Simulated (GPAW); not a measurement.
# Cost against accuracy in the optics of Al2Au

Aim: to see which settings the spectrum of Al2Au depends on, and what each costs.

Program: GPAW 26.7.0. Level of theory: DFT, PBE, plane-wave PAW (GPAW data sets), scalar-relativistic, RPA, optical limit. Results are calculated unless marked as measured.

### 1. Starting point

It takes space group Fm-3m (No. 225, cubic). The conventional cell has a = 6.000 Å, b = 6.000 Å, c = 6.000 Å, α = 90.00°, β = 90.00°, γ = 90.00°. Nearest to Au lie 8 Al at 2.60 Å. Al has 4 Au at 2.60 Å nearest. Farther neighbours are not listed.

Structure file:

```
Au Al
1.0
     0.00000    3.00000    3.00000
     3.00000    0.00000    3.00000
     3.00000    3.00000    0.00000
Au Al
1 2
Direct
  0.00000 0.00000 0.00000
  0.75000 0.75000 0.75000
  0.25000 0.25000 0.25000
```

### 2. Ground state

First the ground state: is it a metal or has it a gap?

This step: DFT, PBE, plane-wave PAW (GPAW data sets), scalar-relativistic, ground state (GPAW 26.7.0).

The input, gs.py:

```python
from ase import Atoms
from ase.dft.bandgap import bandgap
from gpaw import GPAW, PW, FermiDirac

atoms = Atoms(['Au', 'Al', 'Al'],
              cell=[[0.000000000000, 3.000000000000, 3.000000000000],
                    [3.000000000000, 0.000000000000, 3.000000000000],
                    [3.000000000000, 3.000000000000, 0.000000000000]],
              scaled_positions=[[0.000000000000, 0.000000000000, 0.000000000000],
                                [0.750000000000, 0.750000000000, 0.750000000000],
                                [0.250000000000, 0.250000000000, 0.250000000000]],
              pbc=[True, True, True])
atoms.calc = GPAW(mode=PW(500), xc='PBE', kpts={'size': (7, 7, 7), 'gamma': True},
                  occupations=FermiDirac(0.05), maxiter=150, txt='gs.txt')
print('energy (eV)', atoms.get_potential_energy())
print('Fermi level (eV)', atoms.calc.get_fermi_level())
print('valence electrons', atoms.calc.get_number_of_electrons())
print('gap (eV)', bandgap(atoms.calc, output=None)[0])
print('direct gap (eV)', bandgap(atoms.calc, direct=True, output=None)[0])
atoms.calc.write('gs.gpw')
```

On the command line:

```sh
> OMP_NUM_THREADS=1 python gs.py
```

Numbers of over 12 decimals in the logs are rounded to 6 here.

The program printed:

```text
__  _  _
 | _ |_)|_||  |
 |__||  | ||/\| - 26.7.0

Versions:
  Python: 3.12.14
  ASE:    3.29.0
  Numpy:  2.5.5
  Scipy:  1.18.1
  Libxc:  7.0.0

Input parameters:
  mode=PW(ecut=500.0),
  kpts=MonkhorstPack(size=(7, 7, 7), gamma=True),
  maxiter=150,
  occupations=Occupations(name='fermi-dirac', width=0.05, fixmagmom=False),
  xc=XC(name='PBE')

Diagonalizing LCAO Hamiltonian
Converting LCAO to pw mode

[...]
| band index |      eig [eV] | occ [0-2] |
|          0 |        -3.097 |     2.000 |
|          1 |         0.848 |     2.000 |
|          2 |         0.848 |     2.000 |
[...]
|         13 |        13.277 |     0.000 |
|         14 |        13.277 |     0.000 |

No gap
No difference between direct/indirect transitions

--- standard output ---
energy (eV) -11.907823
Fermi level (eV) 7.443664
valence electrons 17.0
gap (eV) 0.0
direct gap (eV) 0.0
[key lines of the parts left out:]
Converged in 9 steps
Free energy:     -11.911905
dipole moment: (-21.268021, -21.268021, -21.268021)  # |e|*Ang
```

It took 11 s on 1 thread of Arm Neoverse V1, shared host; peak memory 0.16 GiB.

Numbers from this step:

| Quantity | Value |
| --- | --- |
| energy | -11.91 eV |
| Fermi energy | 7.444 eV |
| electrons | 17 |

There are states at the Fermi level within the smearing, so the occupations stay smeared and the carriers get a Drude term.

### 3. Bands for the response

The response needs many more empty bands than the density does.

This step: DFT, PBE, plane-wave PAW (GPAW data sets), scalar-relativistic, bands at fixed density (GPAW 26.7.0).

The input, nscf.py:

```python
from ase.dft.bandgap import bandgap
from gpaw import GPAW, FermiDirac

calc = GPAW('gs.gpw').fixed_density(kpts={'size': (16, 16, 16), 'gamma': True}, nbands=43, convergence={'bands': 37},
                                    occupations=FermiDirac(0.05), txt='nscf.txt')
print('gap (eV)', bandgap(calc, output=None)[0])
print('direct gap (eV)', bandgap(calc, direct=True, output=None)[0])
print('top band over the Fermi level (eV)', min(calc.get_eigenvalues(kpt=k)[36] for k in range(len(calc.get_ibz_k_points()))) - calc.get_fermi_level())
calc.write('full.gpw', mode='all')
```

On the command line:

```sh
> OMP_NUM_THREADS=1 python nscf.py
```

The program printed:

```text
Diagonalizing LCAO Hamiltonian
Converting LCAO to pw mode
convergence criteria:
- Maximum integral of absolute [eigenst]ate change: 4e-08 eV^2 / valence electron
maximum number of iterations: 150

SCF iterations
|iter     |      energy | eigst |  dens |
|iter:   1||             | +3.51 |       |
|iter:   2||             | +2.06 |       |
|iter:   3||             | +1.18 |       |
[...]
|iter:  14||             | -6.50 |       |
|iter:  15||             | -6.99 |       |
|iter:  16||             | -7.44c|       |
SCF steps: 16
  __  _  _
 | _ |_)|_||  |
 |__||  | ||/\| - 26.7.0

Versions:
  Python: 3.12.14
  ASE:    3.29.0
  Numpy:  2.5.5
  Scipy:  1.18.1
  Libxc:  7.0.0

Input parameters:
  mode=PW(ecut=500.0),
  convergence={'bands': 37},
  gpts=array([24, 24, 24]),
  kpts=MonkhorstPack(size=(16, 16, 16), gamma=True),
  maxiter=150,
  nbands=43,
  occupations=Occupations(name='fermi-dirac', width=0.05, fixmagmom=False),
  parallel={},
  xc=XC(name='PBE')

--- standard output ---
gap (eV) 0.0
direct gap (eV) 0.0
top band over the Fermi level (eV) 28.311752
```

The job ended after 4.7 min (1 thread; peak memory 0.34 GiB).

### 4. Dielectric function, RPA

Transitions between filled and empty bands, summed over the zone, give the optical response, so mesh, band count and broadening shape it.

The induced potential is part of this response.

This step: DFT, PBE, plane-wave PAW (GPAW data sets), scalar-relativistic, RPA, optical limit (GPAW 26.7.0).

The input, df.py:

```python
from gpaw.response.df import DielectricFunction

df = DielectricFunction('full.gpw', frequencies={'type': 'nonlinear', 'domega0': 0.03, 'omega2': 8},
                        ecut=50,
                        eta=0.1,
                        nbands=37,
                        rate=0.2,
                        txt='df.txt')
for direction in ['x']:
    df.get_dielectric_function(xc='RPA', direction=direction, filename=f'df_{direction}.csv')
```

On the command line:

```sh
> OMP_NUM_THREADS=1 python df.py
```

The program printed:

```text
Using integrator: PointIntegrator
NonLinearFrequencyDescriptor(from 0.000 to 43.551 eV, 447 points)
Nonperiodic BCs:  [False False False]
Using integrator: PointIntegrator
NonLinearFrequencyDescriptor(from 0.000 to 43.551 eV, 447 points)
Nonperiodic BCs:  [False False False]
Using integrator: PointIntegrator

Calculating chi0 body with:
    Ground state adapter containing:
    Number of spins: 1
    Number of kpoints: 4096
    Number of irreducible kpoints: 145
    Number of completely occupied states: 6
    Number of partially occupied states: 9

[...]
Integral kind: spectral function wings

Calculating drude chi0 with:
    Number of frequency points:447
    Plasma frequency decay rate: 0.2 eV

    Ground state adapter containing:
    Number of spins: 1
    Number of kpoints: 4096
    Number of irreducible kpoints: 145
    Number of completely occupied states: 6
    Number of partially occupied states: 9

Symmetries of q_c:
    Direct symmetries (Uq -> q): 48
    Indirect symmetries (TUq -> q): 0
In total 48 allowed symmetries.

145 groups of equivalent kpoints. 96.4599609375% reduction.

Integral kind: intraband
Plasma frequency:
[[8.21+0.j 0.  -0.j 0.  +0.j]
 [0.  -0.j 8.21+0.j 0.  +0.j]
 [0.  -0.j 0.  +0.j 8.21+0.j]]
```

It took 35 s on 1 thread; peak memory 0.31 GiB.

Numbers from this step:

* main peak of the optical conductivity above 1 eV, first axis: 3.224 eV
* centre of weight of the strongest loss peak in the window: 16.81 eV

The Im ε, E ∥ x by photon energy; read off at these points:

photon energy (eV), Im ε, E ∥ x and a bar:
```
     1.00         34 ##############################
     1.50         11 #########
     2.00          7 ######
     2.50         13 ###########
     3.00         21 ##################
     3.22         22 ###################
     3.50         17 ###############
     4.00          7 ######
     4.50          9 ########
     5.00          5 ####
     5.50          4 ####
     6.00          4 ###
     6.50          3 ##
     7.00          2 ##
     7.50          2 #
     8.00          2 #
     8.50          2 #
     9.00          2 #
     9.50          2 #
    10.00          1 #
    10.50          1 #
    11.00          1 #
    11.50          1 #
    12.00          1 #
    12.50          1 #
    13.00          1 
    13.50          1 
    14.00          1 
    14.50          1 
    15.00          0 
    15.50          0 
    16.00          0 
    16.50          0 
    17.00          0 
    17.50          0 
    18.00          0 
    18.50          0 
    19.00          0 
    19.50          0
```

The Im ε, E ∥ x has a distinct peak at 3.22 eV. 

### 5. Carrier damping, 0.4 eV

The carriers' scattering rate is a typed number in the Drude term.

df.py, as its differences from that of step 4:

```diff
@@ -6,3 +6,3 @@
                         nbands=37,
-                        rate=0.2,
+                        rate=0.4,
                         txt='df.txt')
```

On the command line:

```sh
> OMP_NUM_THREADS=1 python df.py
```

The program printed:

```text
Using integrator: PointIntegrator
NonLinearFrequencyDescriptor(from 0.000 to 43.551 eV, 447 points)
Nonperiodic BCs:  [False False False]
Using integrator: PointIntegrator
NonLinearFrequencyDescriptor(from 0.000 to 43.551 eV, 447 points)
Nonperiodic BCs:  [False False False]
Using integrator: PointIntegrator

Calculating chi0 body with:
    Ground state adapter containing:
    Number of spins: 1
    Number of kpoints: 4096
    Number of irreducible kpoints: 145
    Number of completely occupied states: 6
    Number of partially occupied states: 9

[...]
Integral kind: spectral function wings

Calculating drude chi0 with:
    Number of frequency points:447
    Plasma frequency decay rate: 0.4 eV

    Ground state adapter containing:
    Number of spins: 1
    Number of kpoints: 4096
    Number of irreducible kpoints: 145
    Number of completely occupied states: 6
    Number of partially occupied states: 9

Symmetries of q_c:
    Direct symmetries (Uq -> q): 48
    Indirect symmetries (TUq -> q): 0
In total 48 allowed symmetries.

145 groups of equivalent kpoints. 96.4599609375% reduction.

Integral kind: intraband
Plasma frequency:
[[8.21+0.j 0.  -0.j 0.  +0.j]
 [0.  -0.j 8.21+0.j 0.  +0.j]
 [0.  -0.j 0.  +0.j 8.21+0.j]]
```

Run time: 35 s. Hardware: 1 thread; peak memory 0.31 GiB.

Numbers from this step:

```
main peak of the optical conductivity above 1 eV, first axis : 3.223 eV
centre of weight of the strongest loss peak in the window    : 16.83 eV
```

The runs together. The Im ε by photon energy; read off at these points:

```
photon energy (eV)  base run  carrier damping, 0.4 eV
               1.0      34.2                        -
               2.0      6.98                     9.91
               3.0      21.0                     21.9
               3.2      21.5                     22.3
               4.0      7.38                     7.78
               5.0      5.23                     5.44
               6.0      3.81                     3.94
               7.0      2.26                     2.34
               8.0      1.54                     1.60
               9.0      1.94                     1.98
              10.0      1.26                     1.29
              11.0      1.17                     1.19
              12.0     0.937                    0.952
              13.0     0.776                    0.788
              14.0     0.574                    0.584
              15.0     0.497                    0.505
              16.0     0.365                    0.372
              17.0     0.322                    0.328
              18.0     0.308                    0.312
              19.0     0.298                    0.302
```

The conductivity's main peak above 1 eV stays at 3.22 eV and the centre of weight of the strongest loss peak stays at 16.8 eV, at about the same cost with the bands' step included (this step alone took 35 s, against 35 s).

The Im ε (base run) has a distinct peak at 3.22 eV. 

### 6. A changed input

In this try the input is made faulty on purpose, to show what that does.

df.py, as its differences from that of step 5:

```diff
@@ -4,5 +4,5 @@
                         ecut=50,
-                        eta=0.1,
+                        eta=2.0,
                         nbands=37,
-                        rate=0.4,
+                        rate=0.2,
                         txt='df.txt')
```

On the command line:

```sh
> OMP_NUM_THREADS=1 python df.py
```

The program printed:

```text
Using integrator: PointIntegrator
NonLinearFrequencyDescriptor(from 0.000 to 43.551 eV, 447 points)
Nonperiodic BCs:  [False False False]
Using integrator: PointIntegrator
NonLinearFrequencyDescriptor(from 0.000 to 43.551 eV, 447 points)
Nonperiodic BCs:  [False False False]
Using integrator: PointIntegrator

Calculating chi0 body with:
    Ground state adapter containing:
    Number of spins: 1
    Number of kpoints: 4096
    Number of irreducible kpoints: 145
    Number of completely occupied states: 6
    Number of partially occupied states: 9

    Linear response parametrization:
    q_c: [0.0, 0.0, 0.0]
    Number of frequency points: 447
    Planewave cutoff: 50.0
    Number of bands: 37
    Number of planewaves: 51
    Broadening (eta): 2.0

Integrating chi0 body.

Symmetries of q_c:
    Direct symmetries (Uq -> q): 48
    Indirect symmetries (TUq -> q): 0
In total 48 allowed symmetries.

145 groups of equivalent kpoints. 96.4599609375% reduction.

Integral kind: spectral function

Calculating chi0 optical extensions with:
    Ground state adapter containing:
    Number of spins: 1
    Number of kpoints: 4096
    Number of irreducible kpoints: 145
    Number of completely occupied states: 6
    Number of partially occupied states: 9

    Linear response parametrization:
    Number of frequency points: 447
    Planewave cutoff: 50.0
    Number of bands: 37
    Number of planewaves: 51
    Broadening (eta): 2.0
Integrating chi0 head and wings.

Symmetries of q_c:
    Direct symmetries (Uq -> q): 48
    Indirect symmetries (TUq -> q): 0
In total 48 allowed symmetries.

145 groups of equivalent kpoints. 96.4599609375% reduction.

Integral kind: spectral function wings

Calculating drude chi0 with:
    Number of frequency points:447
    Plasma frequency decay rate: 0.2 eV

    Ground state adapter containing:
    Number of spins: 1
    Number of kpoints: 4096
    Number of irreducible kpoints: 145
    Number of completely occupied states: 6
    Number of partially occupied states: 9

Symmetries of q_c:
    Direct symmetries (Uq -> q): 48
    Indirect symmetries (TUq -> q): 0
In total 48 allowed symmetries.

145 groups of equivalent kpoints. 96.4599609375% reduction.

Integral kind: intraband
Plasma frequency:
[[8.21+0.j 0.  -0.j 0.  +0.j]
 [0.  -0.j 8.21+0.j 0.  +0.j]
 [0.  -0.j 0.  +0.j 8.21+0.j]]
```

Wall time 36 s (1 thread); peak memory 0.31 GiB.

The run finished. A setting was moved off its sound value on purpose, so it serves as a test and not as the result.

The fault put into the input: a broadening of electronvolts.

The base run's input doesn't have this fault.

The conductivity's main peak above 1 eV, at 3.22 eV before, now lies at 4.43 eV, at about the same cost with the bands' step included (this step alone took 36 s, against 35 s). The lines are 2 eV wide here and 0.1 eV there, which moves peaks by itself.

The runs together. Table of Im ε by photon energy; read off at these points:

```csv
photon energy (eV),sound run,this run
1.00,34.2,28.3
1.50,10.5,12.0
2.00,6.98,8.28
2.50,13.2,7.23
3.00,21.0,6.86
3.22,21.7,6.72
3.50,17.0,6.52
4.00,7.38,6.03
4.50,8.87,5.43
5.00,5.23,4.80
5.50,4.36,4.20
6.00,3.81,3.66
6.50,2.85,3.20
7.00,2.26,2.81
7.50,1.54,2.48
8.00,1.54,2.22
8.50,1.72,2.01
9.00,1.94,1.83
9.50,1.81,1.68
10.00,1.26,1.53
10.50,1.17,1.40
11.00,1.17,1.28
11.50,1.09,1.17
12.00,0.937,1.07
12.50,0.912,0.984
13.00,0.776,0.900
13.50,0.645,0.823
14.00,0.574,0.753
14.50,0.529,0.689
15.00,0.497,0.632
15.50,0.414,0.581
16.00,0.365,0.536
16.50,0.334,0.497
17.00,0.322,0.464
17.50,0.305,0.435
18.00,0.308,0.409
18.50,0.310,0.387
19.00,0.298,0.366
19.50,0.252,0.347
```

### 7. Local-field cutoff, 15 eV

Local fields come from the short-wavelength part of the response; the cutoff sets how many plane waves describe it.

df.py, as its differences from that of step 6:

```diff
@@ -3,4 +3,4 @@
 df = DielectricFunction('full.gpw', frequencies={'type': 'nonlinear', 'domega0': 0.03, 'omega2': 8},
-                        ecut=50,
-                        eta=2.0,
+                        ecut=15,
+                        eta=0.1,
                         nbands=37,
```

On the command line:

```sh
> OMP_NUM_THREADS=1 python df.py
```

The program printed:

```text
Using integrator: PointIntegrator
NonLinearFrequencyDescriptor(from 0.000 to 43.551 eV, 447 points)
Nonperiodic BCs:  [False False False]
Using integrator: PointIntegrator
NonLinearFrequencyDescriptor(from 0.000 to 43.551 eV, 447 points)
Nonperiodic BCs:  [False False False]
Using integrator: PointIntegrator

Calculating chi0 body with:
    Ground state adapter containing:
    Number of spins: 1
    Number of kpoints: 4096
    Number of irreducible kpoints: 145
    Number of completely occupied states: 6
    Number of partially occupied states: 9

[...]
Integral kind: spectral function wings

Calculating drude chi0 with:
    Number of frequency points:447
    Plasma frequency decay rate: 0.2 eV

    Ground state adapter containing:
    Number of spins: 1
    Number of kpoints: 4096
    Number of irreducible kpoints: 145
    Number of completely occupied states: 6
    Number of partially occupied states: 9

Symmetries of q_c:
    Direct symmetries (Uq -> q): 48
    Indirect symmetries (TUq -> q): 0
In total 48 allowed symmetries.

145 groups of equivalent kpoints. 96.4599609375% reduction.

Integral kind: intraband
Plasma frequency:
[[8.21+0.j 0.  -0.j 0.  +0.j]
 [0.  -0.j 8.21+0.j 0.  +0.j]
 [0.  -0.j 0.  +0.j 8.21+0.j]]
```

Wall time 35 s (1 thread); peak memory 0.27 GiB.

Numbers from this step:

```
main peak of the optical conductivity above 1 eV, first axis : 3.217 eV
```

The local-field cutoff is low, so local fields may not be converged.

The runs together. Im ε against photon energy; read off at these points:

```csv
photon energy (eV),base run,"local-field cutoff, 15 eV"
1.0,34.2,34.3
2.0,6.98,7.13
3.0,21.0,22.0
3.2,21.5,22.2
4.0,7.38,7.40
5.0,5.23,5.17
6.0,3.81,3.71
7.0,2.26,2.14
8.0,1.54,1.55
9.0,1.94,1.94
10.0,1.26,1.26
11.0,1.17,1.17
12.0,0.937,0.944
13.0,0.776,0.786
14.0,0.574,0.587
15.0,0.497,0.515
16.0,0.365,0.393
17.0,0.322,0.355
18.0,0.308,0.331
19.0,0.298,0.304
```

The conductivity's main peak above 1 eV stays at 3.22 eV, at about the same cost with the bands' step included (this step alone took 35 s, against 35 s).

[end of part 1 of 2]

[Machine, clock and banner lines and Python warnings are left out of the logs.]

[Logs are printed without paths, hosts, clocks, repeated set-up lines and the standing remarks that a program may print on its own settings, such as how far it seeks lower states.]

[Hosts, paths, dates, database ids (printed as entryN), source tags and the programs' standing remarks are cut or masked in the printed files.]
